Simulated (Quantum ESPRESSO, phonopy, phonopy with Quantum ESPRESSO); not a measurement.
```
! title: AgBr (Fm-3m): a volume series of phonon spectra
! method: DFT LDA, scalar-relativistic, plane waves, GBRV ultrasoft pseudopotentials
! program: Quantum ESPRESSO 7.5, phonopy with Quantum ESPRESSO 4.10.0 / 7.5 and phonopy 4.10.0
! settings of one run: cutoff 40 Ry, 8×8×8 k-mesh, fixed occupations, 2×2×2 supercell, supercell k mesh 4×4×4, displacement 0.02 Å
! notes: The database entry behind the starting cell differs from later determinations by our own check (about 0.6 % short of the room-temperature cell). The printed pressures lie 0.72 GPa below −dE/dV of the same runs on average, in a series that spans 5.8 GPa: energy and stress disagree, as they do when the basis is incomplete, so the pressures are not converged.
! volume expansion coefficient at 300 K: 102.9 1e-6/K
! isothermal bulk modulus at 300 K: 51.59 GPa
! C_P at 300 K: 26.93 J/mol-atom/K
! Grüneisen parameter at 300 K: 2.912
! mean mode Grüneisen parameter at 300 K: 2.15
CELL_PARAMETERS angstrom
0.00000 2.78451 2.78451
2.78451 0.00000 2.78451
2.78451 2.78451 0.00000
ATOMIC_POSITIONS crystal
Ag 0.00000 0.00000 0.00000
Br 0.50000 0.50000 0.50000
```

Wall times in the study that this comes from, which may hold more runs than are used here (LDA, AgBr, cutoff 40 Ry), on shared hosts:

| program | run | atoms | k-mesh | supercell | hardware | runs | wall time |
| --- | --- | --- | --- | --- | --- | --- | --- |
| Quantum ESPRESSO's pw.x | SCF | 2 | 6×6×6 | – | 4 MPI ranks of AMD EPYC 9R45 (Zen 5) | 1 | 2.3 s |
| Quantum ESPRESSO's pw.x | cell relaxation | 2 | 6×6×6 | – | 4 MPI ranks of AMD EPYC 9R45 (Zen 5) | 1 | 7.1 s |
| Quantum ESPRESSO's pw.x | SCF | 2 | 8×8×8 | – | 4 MPI ranks of AMD EPYC 9R45 (Zen 5) | 6 | 2.5 to 2.9 s each |
| Quantum ESPRESSO's ph.x | phonons by linear response | 2 | 8×8×8 | – | 4 MPI ranks of AMD EPYC 9R45 (Zen 5) | 6 | 32 to 37 s each |
| Quantum ESPRESSO's pw.x | SCF | 16 in the unit cell | 4×4×4 | 2×2×2 | 2 MPI ranks of AMD EPYC 9R45 (Zen 5) | 7 | 2.3 to 3.4 min each |

Each time is that of one step. Some steps read the files of earlier runs, which need not all be listed here.

[Logs are printed without paths, hosts, clocks, repeated set-up lines and the standing remarks that a program may print on its own settings, such as how far it seeks lower states.]

[Hosts, paths, dates, database ids (printed as entryN), source tags and the programs' standing remarks are cut or masked in the printed files.]

[A step with changed settings may run another functional than the one named; its input shows which.]
